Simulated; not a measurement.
# Sn_Ti in TiAl2O5 (Cmcm), charge −1, part 2 of 3

How does the lattice of TiAl2O5 (Cmcm) respond to Sn_Ti at charge −1, and which states lie at the filling edge? The model is a cell of 96 host atoms with 1 Ti taken out and 1 Sn put in.

Plane-wave PAW DFT, LDA; relaxation and single points of a defect supercell at fixed charge in a uniform background.

So far: The structure; Geometry, LDA.

## (3) Single point on the relaxed structure

Level of this step: plane-wave PAW DFT, LDA; single point of a charged defect supercell on the structure relaxed with LDA.

This run also reports how far each state near the gap is spread, and the spin density at the nuclei.

Contents of qm1_M1.point/input.yaml:

```yaml
crystal:
  checkpoint: "../qm1_M1.relax.run"
  host: checkpoint
total_charge: -1
basis:
  ecutwfc: 420
  xc_grid: 2
hamiltonian:
  xc: lda
kpoints:
  mp_grid: { grid: [1, 1, 1] }
magnetization:
  spin_polarized: true
  initial_magnetization: 1
  spin_locking: { lock_magnetization: hard }
scf:
  occupations: { method: fixed }
  max_iter: 60
output:
  forces: true
  eigenvalues: true
  charged_corrections:
    epsilon: [4.01, 4.02, 4.4]
    static_epsilon: [10.08, 9.29, 21.4]
    defect_position: [0.438488, 0.315463, 0.25]
  eigenstates: { localisation: true }
  populations: true
  efg: {}
  band_densities: [{ bands: [v1, v1] }, { bands: [c1, c1] }]
  write_density: true
  write_potential: true
  volumetric_format: npy
checkpoint:
  write: "../qm1_M1.point.run"
  compress: false
  write_wavefunctions: false
  write_every: 100000
```

Run with:

```sh
$ dft run input.yaml --threads 4 --pin off --max-ram 6594MiB --backend cpu --events-out ev --progress --plain --runs-dir out
```

Numbers of over 12 decimals in the logs are rounded to 6 here.

Output:

```text
[...]
Warning: the atoms were moved onto the symmetric positions of the space group found under crystal.symmetry.tolerance 1.0e-5 (fractional; [...]
crystal.checkpoint: the structure is that of <dir>, a `relax` run, at its step 6: its result, under lda at a charge of -1 e; 96 atoms read, 0 with a starting moment; no density is read with it (checkpoint.read); crystal.structure_sha256 for this input is
Sn: output.efg is read without spin–orbit coupling, which moves field gradients at and beside such atoms by some per cent and up to a factor of two; PAW files take it under magnetization.noncollinear and magnetization.spin_orbit
[...]
Crystal: 96 atoms, lattice volume = 948.387 Å³
Basis set: ecut = 420 eV, 18519 PW (Γ), exchange–correlation on 144×144×128 points (8 copies of the dense FFT grid, shifted against one another)
Bands: 386, of which v1, the nominal top of the filled ones, is band 290 counted from 1 (289 counted from 0)
Symmetry: 2 space group operations
[...]
k-points: 1
[...]
Starting moments: Σ|m| = 1 μB on 96 of 96 sites
[...]
SCF iter   1: F=—  HF=-78625.415557 eV  |F-HF|=—  |Δ(HF+E_count)|=         —  Δρ=4.41e-2 (↑4.41e-2 ↓4.32e-2)  dr2=9.94e1  dr2_m=6.10e-2  M=1.000 μB ∫|m|=1.035 μB  β_m=0.30  ethr=3.10e-3  ⟨swp⟩=5.0  Hψ=2694  notcnv=0  defer=164
[...]
SCF iter  18: F=-78592.999756 eV  HF=-78592.999756 eV  |F-HF|=4.98e-9  |Δ(HF+E_count)|=   4.47e-9  Δρ=7.55e-7 (↑7.55e-7 ↓6.65e-7)  dr2=1.90e-8  dr2_m=5.41e-10  M=1.000 μB ∫|m|=1.171 μB  ethr=1.61e-11  ⟨swp⟩=7.0  Hψ=3777  notcnv=0
SCF 1 converged in 18 iterations: F = -78592.999756 eV  dr2 = 1.90e-8
[...]
SCF converged after 18 iterations
[...]
Magnetization: 1.0000 μB (290.0000 up, 289.0000 down)
Absolute magnetization: 1.1648 μB (∫|ρ↑−ρ↓|, with the PAW one-centre terms)
[...]
Per-site moments (μB) at R_I (Å): [(0.039306, 0.751676), (0.078308, 0.755899), (0.000182763, 0.746811), [... 93 left out ...]
Free energy (F): -78592.999756 eV
[...]
Internal energy: -78592.999756 eV  (E = F + TS)
E sigma→0 (E₀):  -78592.999756 eV
Fermi energy:    10.172445 (↑ 10.172445, ↓ 7.056877) eV
[...]
--- Forces (eV/Å), atoms counted from 1 ---
  atom   1  Ti    -0.00378777    -0.00053799     0.00000000
  atom   2  Ti     0.00081044     0.00109966     0.00000000
  [... 10 atoms left out ...]
  atom  13  O      0.00152345     0.00230947     0.00000000
  [... 19 atoms left out ...]
  atom  33  Sn    -0.00166776    -0.00452321     0.00000000
  [... 1 atom left out ...]
  atom  35  Al    -0.00003614    -0.00084178     0.00013718
  atom  36  Al     0.00028813    -0.00004092    -0.00005309
  atom  37  Al    -0.00003614    -0.00084178    -0.00013718
  [... 1 atom left out ...]
  atom  39  O      0.00013872     0.00002857     0.00188578
  [... 2 atoms left out ...]
  atom  42  O      0.00013872     0.00002857    -0.00188578
  atom  43  O     -0.00025196     0.00058365     0.00173523
  [... 1 atom left out ...]
  atom  45  O     -0.00199993     0.00203762     0.00000000
  [... 1 atom left out ...]
  atom  47  O     -0.00025196     0.00058365    -0.00173523
  [... 49 atoms left out ...]
  max |Σ_I F_I| component: 7.15e-6 eV/Å
--- PAW observables at the nuclei: V_zz in 10²¹ V/m², potentials from the cell's mean, atoms counted from 1 ---
  [... 24 lines on atoms farther from the defect left out ...]
  atom  13  O  V_zz =    +3.026234   η = 0.6819   by run symmetry: allowed
            electrostatic potential = -623.109928 V   contact ρ = 2124.149168 e/Å³   contact ρ_s (e/Å³): all electrons -0.003897, valence -0.003517
  [... 38 lines on atoms farther from the defect left out ...]
  atom  33  Sn V_zz =    +9.497735   η = 0.4478   by run symmetry: allowed
[...]
atom  35  Al V_zz =    -1.173252   η = 0.5290   by run symmetry: allowed
[...]
atom  36  Al V_zz =    +1.463437   η = 0.5383   by run symmetry: allowed
[...]
atom  37  Al V_zz =    -1.173252   η = 0.5290   by run symmetry: allowed
[...]
atom  39  O  V_zz =    -3.197321   η = 0.1293   by run symmetry: allowed
[...]
atom  42  O  V_zz =    -3.197321   η = 0.1293   by run symmetry: allowed
[...]
atom  43  O  V_zz =    +6.058108   η = 0.7082   by run symmetry: allowed
[...]
atom  45  O  V_zz =    +3.093604   η = 0.7223   by run symmetry: allowed
[...]
atom  47  O  V_zz =    +6.058108   η = 0.7082   by run symmetry: allowed
[...]
F Makov-Payne    = n/a  (the rows are of the electrons' constant alone; dft place-levels tells what screens the charge)
[...]
--- Band table (eV) ---
[...]
--- Löwdin populations: 96 sites ---
  site symbol       q [e]    m [muB]
     0     Ti     10.6295     0.0596
     1     Ti     10.6321     0.1191
  [... 10 atoms left out ...]
    12      O      6.6977     0.0002
  [... 19 atoms left out ...]
    32     Sn     12.2263    -0.0001
  [... 1 atom left out ...]
    34     Al      1.7824     0.0003
    35     Al      1.7875     0.0008
    36     Al      1.7824     0.0003
  [... 1 atom left out ...]
    38      O      6.7839    -0.0004
  [... 2 atoms left out ...]
    41      O      6.7839    -0.0004
    42      O      6.8085     0.0002
  [... 1 atom left out ...]
    44      O      6.6975     0.0003
  [... 1 atom left out ...]
    46      O      6.8085     0.0002
  [... 49 atoms left out ...]
  spilling = 0.006366 (of n_electrons = 579.000000)
--- Band densities, each state counted as filled ---
  window                                       electrons  max residual (eV)  cut levels
  bands: [v1, v1]                    1.000000 + 1.000000             3.6e-4           0
  bands: [c1, c1]                    1.000000 + 1.000000             3.8e-4           0
```

It took 62 s on 4 threads of Arm Neoverse V1, shared host; peak memory 2.2 GiB; 4 min of CPU time.

From eigenstates.tsv, first k-point; energies on the run's zero. The participation number counts the atoms that a state is spread over, of 96; bands count from 0.

| spin | band | energy (eV) | occupation | participation | largest share on | share |
| --- | --- | --- | --- | --- | --- | --- |
| down | 283 | 6.631 | 1.00 | 36.5 | O87 | 0.05 |
| down | 284 | 6.746 | 1.00 | 37.3 | O11 | 0.05 |
| down | 285 | 6.772 | 1.00 | 41.5 | O91 | 0.05 |
| down | 286 | 6.801 | 1.00 | 46.3 | O43 | 0.05 |
| down | 287 | 6.853 | 1.00 | 35.0 | O43 | 0.08 |
| down | 288 | 7.057 | 1.00 | 51.9 | O60 | 0.04 |
| down | 289 | 10.314 | 0.00 | 17.5 | Ti82 | 0.08 |
| down | 290 | 10.513 | 0.00 | 17.5 | Ti81 | 0.10 |
| down | 291 | 10.556 | 0.00 | 5.9 | Ti65 | 0.35 |
| down | 292 | 10.563 | 0.00 | 11.1 | Ti1 | 0.21 |
| down | 293 | 10.566 | 0.00 | 6.5 | Ti1 | 0.26 |
| up | 284 | 6.744 | 1.00 | 37.8 | O11 | 0.05 |
| up | 285 | 6.769 | 1.00 | 41.6 | O91 | 0.05 |
| up | 286 | 6.798 | 1.00 | 46.0 | O43 | 0.05 |
| up | 287 | 6.851 | 1.00 | 34.8 | O43 | 0.08 |
| up | 288 | 7.058 | 1.00 | 52.0 | O60 | 0.04 |
| up | 289 | 10.172 | 1.00 | 16.9 | Ti2 | 0.09 |
| up | 290 | 10.379 | 0.00 | 12.4 | Ti81 | 0.14 |
| up | 291 | 10.434 | 0.00 | 10.2 | Ti18 | 0.18 |
| up | 292 | 10.474 | 0.00 | 5.2 | Ti1 | 0.31 |
| up | 293 | 10.520 | 0.00 | 7.7 | Ti65 | 0.32 |
| up | 294 | 10.523 | 0.00 | 7.7 | Ti1 | 0.31 |

Under LDA at the zone centre alone, the highest filled state is spin up, spread over 17 of 96 atoms, and the lowest empty one, 0.14 eV above it, is spin down, spread over 17 of 96 atoms.

Valence electrons by atom (Löwdin), nearest atoms first, with the excess over far atoms of the same element, which can also hold differences between inequivalent host sites (the log counts sites from 0):

| atom | distance from the centre (Å) | electrons | excess |
| --- | --- | --- | --- |
| Sn33 | 0.03 | 12.226 | - |
| O43 | 1.91 | 6.808 | 0.103 |
| O47 | 1.92 | 6.808 | 0.103 |
| O45 | 2.02 | 6.697 | -0.008 |
| O13 | 2.04 | 6.698 | -0.008 |
| O39 | 2.12 | 6.784 | 0.078 |
| O42 | 2.13 | 6.784 | 0.078 |
| Al35 | 3.01 | 1.782 | -0.013 |

The largest moments in the atoms' spheres: Ti2 0.08, Ti34 0.08, Ti66 0.07, Ti82 0.07, Ti18 0.07, Ti17 0.06 μB.

Isotropic hyperfine couplings from the contact spin densities (Fermi contact term with core polarisation, no dipolar part), the largest:

| atom | isotope | distance from the centre (Å) | contact spin density (e/Å³) | A (MHz) |
| --- | --- | --- | --- | --- |
| Ti2 | 47Ti | 5.23 | -0.0952 | 3.6 |
| Ti34 | 47Ti | 5.22 | -0.0925 | 3.5 |
| Ti66 | 47Ti | 7.26 | -0.0910 | 3.4 |
| Ti82 | 47Ti | 6.89 | -0.0884 | 3.3 |
| Ti18 | 47Ti | 6.89 | -0.0867 | 3.2 |
| Ti17 | 47Ti | 5.00 | -0.0764 | 2.9 |
| Ti81 | 47Ti | 4.96 | -0.0751 | 2.8 |
| Ti49 | 47Ti | 4.95 | -0.0729 | 2.7 |
| Ti50 | 47Ti | 5.92 | -0.0552 | 2.1 |
| Ti1 | 47Ti | 3.61 | -0.0476 | 1.8 |

Spin density in the ac plane at fractional y = 0.314, through the centre, with atoms of Ti and Al and O and Sn within 0.45 Å of it.

Ten even steps from '0' (-0.18 × 1e-2 e/Å³) to '9' (4.82 × 1e-2 e/Å³), each cell a mean:
```
000000000000000000000000000000
000000000000000000000000000000
000000000000000000000000000000
000000000000000000000000000000
000000000000000000000000000000
000000000000000000000000000000
000000000000000000000000000000
000000000000000000000000000000
000000000000000000000000000000
000000000000000000000000000000
000000000000000000000000000000
000000000000000000000000000000
000000000000000000000000000000
000000000000000000000000000000
000000000000000000000000000000
011011000000000000000110110000
147572000000000000000375731000
028961000000000000000279710000
149882000000000000000388930000
133141000000000000000231320000
000000000000000000000000000000
000000000000000000000000000000
000000000000000000000000000000
000000000000000000000000000000
```
Columns run along a (10.7 Å), rows up along c (9.5 Å). Atoms in or near the plane, at fractional coordinates: Ti at (0.10, 0.25), Al at (0.12, 0.94), Al at (0.12, 0.56), O at (0.27, 0.93), O at (0.27, 0.57), O at (0.09, 0.75), Sn at (0.44, 0.25), O at (0.60, 0.93), O at (0.60, 0.57), O at (0.42, 0.75), Ti at (0.77, 0.25), Al at (0.79, 0.94), Al at (0.79, 0.56), O at (0.94, 0.93) and more.

Valence density in the ac plane at fractional y = 0.314, through the centre, with atoms of Ti and Al and O and Sn within 0.45 Å of it. It is the smooth field of the valence electrons, not physical close to the nuclei.

Values in units of 1e0 e/Å³, 13 rows by 16 columns, each cell a mean:
```
0.7 0.1 0.2 1.7 5.4 1.6 0.2 0.1 0.8 4.8 3.0 0.3 0.1 0.4 3.2 4.6
0.4 0.2 0.2 0.9 2.4 0.8 0.3 0.3 0.5 2.2 1.4 0.3 0.2 0.3 1.6 2.2
0.3 1.5 1.0 0.2 0.2 0.2 1.2 1.6 0.3 0.2 0.2 0.6 1.7 0.5 0.2 0.2
0.4 2.0 1.3 0.2 0.1 0.2 1.6 2.1 0.3 0.1 0.2 0.8 2.3 0.7 0.2 0.2
0.3 0.3 0.3 0.6 1.4 0.5 0.3 0.4 0.4 1.3 0.9 0.3 0.4 0.3 1.0 1.3
0.7 0.1 0.2 1.8 5.7 1.7 0.2 0.1 0.9 5.1 3.2 0.4 0.1 0.4 3.5 4.9
0.3 0.2 0.2 0.5 1.3 0.5 0.2 0.2 0.3 1.2 0.8 0.2 0.2 0.2 0.8 1.1
0.1 0.2 0.2 0.1 0.1 0.1 0.2 0.2 0.1 0.1 0.1 0.2 0.3 0.1 0.1 0.1
0.3 1.4 0.8 0.2 0.2 0.2 1.0 1.4 0.3 0.2 0.2 0.5 1.5 0.5 0.2 0.2
1.3 7.7 4.7 0.5 0.6 0.6 6.2 9.1 1.0 0.6 0.5 2.6 8.4 2.8 0.6 0.7
0.4 2.6 1.5 0.2 0.3 0.3 1.8 2.6 0.4 0.3 0.3 0.8 2.9 0.9 0.3 0.3
0.1 0.2 0.2 0.1 0.1 0.1 0.2 0.3 0.1 0.1 0.1 0.2 0.3 0.1 0.1 0.1
0.2 0.2 0.2 0.3 0.6 0.3 0.2 0.2 0.2 0.6 0.4 0.2 0.2 0.2 0.4 0.6
```
Columns run along a (10.7 Å), rows up along c (9.5 Å). Atoms in or near the plane, at fractional coordinates: Ti at (0.10, 0.25), Al at (0.12, 0.94), Al at (0.12, 0.56), O at (0.27, 0.93), O at (0.27, 0.57), O at (0.09, 0.75), Sn at (0.44, 0.25), O at (0.60, 0.93), O at (0.60, 0.57), O at (0.42, 0.75), Ti at (0.77, 0.25), Al at (0.79, 0.94), Al at (0.79, 0.56), O at (0.94, 0.93) and more.

Electrostatic potential energy in the ac plane at fractional y = 0.314, through the centre, with atoms of Ti and Al and O and Sn within 0.45 Å of it. With pseudopotentials it is smooth inside the atoms' cores, unlike the true potential.

Values in eV, 13 rows by 16 columns, each cell a mean:
```
 -2  -7  -7  -8 -30  -7  -7  -8  -2 -28 -17  -4  -6  -4 -19 -27
  5  -4  -1   3 -12   3  -2  -4   5  -9  -2   2  -4   3  -4  -9
  9  -5   1   9   7   9  -1  -7   9   7   8   6  -8   7   8   7
  8 -11  -2   8   6   9  -5 -13   9   7   8   4 -15   6   7   7
  7  -1   2   6  -3   6   1  -1   7  -1   4   5  -1   5   2  -1
 -2  -7  -7  -9 -31  -8  -7  -8  -3 -29 -19  -4  -6  -4 -20 -29
  6  -3  -1   6  -2   7   0  -2   7   0   4   2  -4   3   4   1
 10   8   9  11  12  11   8   8  10  11  11  10   8  10  11  12
  4 -11  -5   9  11   6  -4  -4   3  10  10   0 -12  -1  10  11
-10 -31 -25   3   8  -1   6  11  -5   7   7 -18 -31 -19   5   6
  0 -18 -11   7  10   4  -4  -2   0  10   9  -5 -19  -6   9  10
 10   8   9  11  12  10   7   6  10  11  11   9   7   9  11  12
  8   0   2   9   7  10   3   2   9   7   9   5  -1   5   9   8
```
Columns run along a (10.7 Å; values clipped at the 3rd and 97th percentile), rows up along c (9.5 Å). Atoms in or near the plane, at fractional coordinates: Ti at (0.10, 0.25), Al at (0.12, 0.94), Al at (0.12, 0.56), O at (0.27, 0.93), O at (0.27, 0.57), O at (0.09, 0.75), Sn at (0.44, 0.25), O at (0.60, 0.93), O at (0.60, 0.57), O at (0.42, 0.75), Ti at (0.77, 0.25), Al at (0.79, 0.94), Al at (0.79, 0.56), O at (0.94, 0.93) and more.

[end of part 2 of 3]

[Logs are printed without paths, hosts, clocks, repeated set-up lines and the standing remarks that a program may print on its own settings, such as how far it seeks lower states.]

[Hosts, paths, dates, database ids (printed as entryN), source tags and the programs' standing remarks are cut or masked in the printed files.]

[A defect's name tells the site on which it was built; relaxed atoms can leave that site.]

[For some hosts the program warned that the k-mesh of the response run may be too coarse for force constants and the static dielectric constant; such warnings are not shown here.]
